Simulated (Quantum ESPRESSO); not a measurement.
# MnH2O2 (Pyrochroite): orders under volume, part 2 of 2

How does volume change the magnetic state of MnH2O2 (Pyrochroite)?

Quantum ESPRESSO 7.5; PBE with U = 4 eV on Mn d (ortho-atomic projectors); plane waves with GBRV 1.5 PBE potentials, no spin-orbit coupling.

So far, absolute magnetization (μB): step 3 (volume 0.92, antiferro q=(0,1/2,1/2) +-) 9.63.

## 4. Volume 0.92, no spin polarisation

The input, pw.in:

```
&CONTROL
  calculation = 'scf'
  prefix = 'pwscf'
  outdir = './tmp'
  pseudo_dir = './pseudo'
  disk_io = 'nowf'
  tprnfor = .true.
  tstress = .true.
/
&SYSTEM
  ibrav = 0
  celldm(1) = 8
  nat = 5
  ntyp = 3
  ecutwfc = 40
  ecutrho = 280
  nbnd = 23
  occupations = 'smearing'
  smearing = 'fd'
  degauss = 0.00367493
/
&ELECTRONS
  conv_thr = 1d-08
  electron_maxstep = 150
  mixing_beta = 0.3
/
ATOMIC_SPECIES
Mn     54.9380 mn_pbe_v1.5.uspp.F.UPF
H       1.0080 h_pbe_v1.4.uspp.F.UPF
O      15.9990 o_pbe_v1.2.uspp.F.UPF
CELL_PARAMETERS alat
   0.7466576460786    0.0000000000000    0.0000000000000
  -0.3733288230405    0.6466244894335    0.0000000000000
   0.0000000000000    0.0000000000000    1.0292388475178
ATOMIC_POSITIONS crystal
Mn      0.0000000000    0.0000000000    0.0000000000
H       0.3333333333    0.6666666667    0.4460000000
H       0.6666666667    0.3333333333    0.5540000000
O       0.3333333333    0.6666666667    0.2260000000
O       0.6666666667    0.3333333333    0.7740000000
K_POINTS automatic
8 8 8 0 0 0
HUBBARD {ortho-atomic}
U Mn-3d 4.0000
```

The run is started by

```
$ OMP_NUM_THREADS=1 mpirun -n 2 pw.x -nk 2 -in pw.in > pw.out
```

The log of the run:

```text
     [... lines left out ...]
Program PWSCF v.7.5 starts
     [... lines left out ...]
     number of atoms/cell      =            5
     [... lines left out ...]
     number of electrons       =        29.00
     number of Kohn-Sham states=           23
     kinetic-energy cutoff     =      40.0000  Ry
     charge density cutoff     =     280.0000  Ry
     scf convergence threshold =      1.0E-08
     [... lines left out ...]
     12 Sym. Ops., with inversion, found
     [... lines left out ...]
     number of k points=    65  Fermi-Dirac smearing, width (Ry)=  0.0037
     [... lines left out ...]
     iteration # 13     ecut=    40.00 Ry     beta= 0.30
     [... lines left out ...]
     Tr[ns(  1)] =   5.57608
     [... lines left out ...]
     the Fermi energy is     8.6257 ev
!    total energy              =    -277.90113659 Ry
     estimated scf accuracy    <          3.5E-10 Ry
     smearing contrib. (-TS)   =      -0.00615347 Ry
     [... lines left out ...]
     convergence has been achieved in  13 iterations
     [... lines left out ...]
     Total force =     0.088382     Total SCF correction =     0.000051
     [... lines left out ...]
          total   stress  (Ry/bohr**3)                   (kbar)     P=       40.43
     [... lines left out ...]
```

Wall time 15 s (2 MPI ranks of Intel Xeon 6975P-C (Granite Rapids), shared host); peak memory 0.23 GiB.

This step gave:

| Quantity | Value |
| --- | --- |
| smearing term TS | 0.08372 eV |
| pressure | 4.043 GPa |
| final state | non-magnetic (no spin polarisation) |

## 5. Volume 1.08, ferro +

pw.in, as its differences from that of step 4:

```diff
@@ -16,3 +16,3 @@
   ecutrho = 280
-  nbnd = 23
+  nbnd = 25
   occupations = 'smearing'
@@ -20,2 +20,6 @@
   degauss = 0.00367493
+  nspin = 2
+  starting_magnetization(1) = 0.3
+  starting_magnetization(2) = 0
+  starting_magnetization(3) = 0
 /
@@ -31,5 +35,5 @@
 CELL_PARAMETERS alat
-   0.7466576460786    0.0000000000000    0.0000000000000
-  -0.3733288230405    0.6466244894335    0.0000000000000
-   0.0000000000000    0.0000000000000    1.0292388475178
+   0.7876503908610    0.0000000000000    0.0000000000000
+  -0.3938251954305    0.6821252477862    0.0000000000000
+   0.0000000000000    0.0000000000000    1.0857457695567
 ATOMIC_POSITIONS crystal
```

The log of the run:

```text
     [... lines left out ...]
Program PWSCF v.7.5 starts
     [... lines left out ...]
     number of atoms/cell      =            5
     [... lines left out ...]
     number of electrons       =        29.00
     number of Kohn-Sham states=           25
     kinetic-energy cutoff     =      40.0000  Ry
     charge density cutoff     =     280.0000  Ry
     scf convergence threshold =      1.0E-08
     [... lines left out ...]
     12 Sym. Ops., with inversion, found
     [... lines left out ...]
     number of k points=    65  Fermi-Dirac smearing, width (Ry)=  0.0037
     [... lines left out ...]
     iteration # 10     ecut=    40.00 Ry     beta= 0.30
     [... lines left out ...]
     Magnetic moment per site  (integrated on atomic sphere of radius R)
     atom   1 (R=0.213)  charge= 12.4987  magn=  4.2735
     atom   2 (R=0.099)  charge=  0.4037  magn=  0.0039
     atom   3 (R=0.099)  charge=  0.4037  magn=  0.0039
     atom   4 (R=0.099)  charge=  2.1141  magn=  0.0326
     atom   5 (R=0.099)  charge=  2.1141  magn=  0.0326
     [... lines left out ...]
     Tr[ns(  1)] (up, down, total) =   4.97791  0.22314  5.20105
     [... lines left out ...]
     the Fermi energy is     7.4441 ev
!    total energy              =    -278.20886280 Ry
     estimated scf accuracy    <          4.6E-09 Ry
     smearing contrib. (-TS)   =      -0.00000000 Ry
     [... lines left out ...]
     total magnetization       =     5.00 Bohr mag/cell
     absolute magnetization    =     5.00 Bohr mag/cell
     convergence has been achieved in  10 iterations
     [... lines left out ...]
     Total force =     0.118820     Total SCF correction =     0.000089
     [... lines left out ...]
          total   stress  (Ry/bohr**3)                   (kbar)     P=       31.49
     [... lines left out ...]
```

It took 27 s on 2 MPI ranks; peak memory 0.31 GiB; 54 s of CPU time.

Numbers from this step:

| Item | Value |
| --- | --- |
| smearing term TS | 8.24e-9 eV |
| pressure | 3.149 GPa |
| magnetization | 5 μB |
| absolute magnetization | 5 μB |
| final state | ferromagnetic |
| largest moment | 4.274 μB |

## 6. All points

The runs not shown differ from these in the moved quantity alone.

States, by row:

```tsv
volume	ferro +	antiferro q=(0,1/2,1/2) +-	no spin polarisation
0.92	ferromagnetic	antiferromagnetic	non-magnetic
0.96	ferromagnetic	antiferromagnetic	non-magnetic
1	ferromagnetic	antiferromagnetic	non-magnetic
1.04	ferromagnetic	antiferromagnetic	non-magnetic
1.08	ferromagnetic	antiferromagnetic	non-magnetic
```

Largest site moment against volume:

```tsv
volume (factor)	ferro + (μB)	antiferro q=(0,1/2,1/2) +- (μB)
0.9200	4.13	4.12
0.9600	4.17	4.16
1.0000	4.21	4.20
1.0400	4.24	4.23
1.0800	4.27	4.27
```

Table of energy less that of the parallel start by volume; values in meV a seeded atom:

```tsv
volume (factor)	antiferro q=(0,1/2,1/2) +-	no spin polarisation
0.9200	-17.5	3526
0.9600	-13.7	3799
1.0000	-10.7	4043
1.0400	-8.31	4260
1.0800	-6.93	4457
```

Table of energy over the lowest by volume; values in meV an atom:

```tsv
volume (factor)	ferro +	antiferro q=(0,1/2,1/2) +-	no spin polarisation
0.9200	134	130	839
0.9600	76.7	74.0	836
1.0000	37.7	35.6	846
1.0400	13.3	11.7	865
1.0800	1.39	0	893
```

## 7. Outcome

| Item | Value |
| --- | --- |
| moment, parallel start | 4.13 to 4.27 μB |
| states met from these starts | antiferromagnetic and ferromagnetic |

**Reading.** The moment of the parallel start goes from 4.13 μB at 0.92 to 4.27 μB at 1.08. The net moment of the cell goes from 5 to 5 μB. The radius of the spheres follows the nearest distance, so part of the change of the site moments is the spheres'. The largest moment of the start antiferro q=(0,1/2,1/2) +- lies between 4.12 and 4.27 μB. The start antiferro q=(0,1/2,1/2) +- lies under the parallel one at every finished point, by 6.93 to 17.5 meV a seeded atom.

[Logs and program files are shortened in this print: banners, set-up blocks, solver, clock and traceback lines can be left out without a mark of their own.]

[Logs are printed without paths, hosts, clocks, repeated set-up lines and the standing remarks that a program may print on its own settings, such as how far it seeks lower states.]

[Hosts, paths, dates, database ids (printed as entryN), source tags and the programs' standing remarks are cut or masked in the printed files.]

[Where a cell is said to come from a database of computed structures, the database is the Materials Project.]
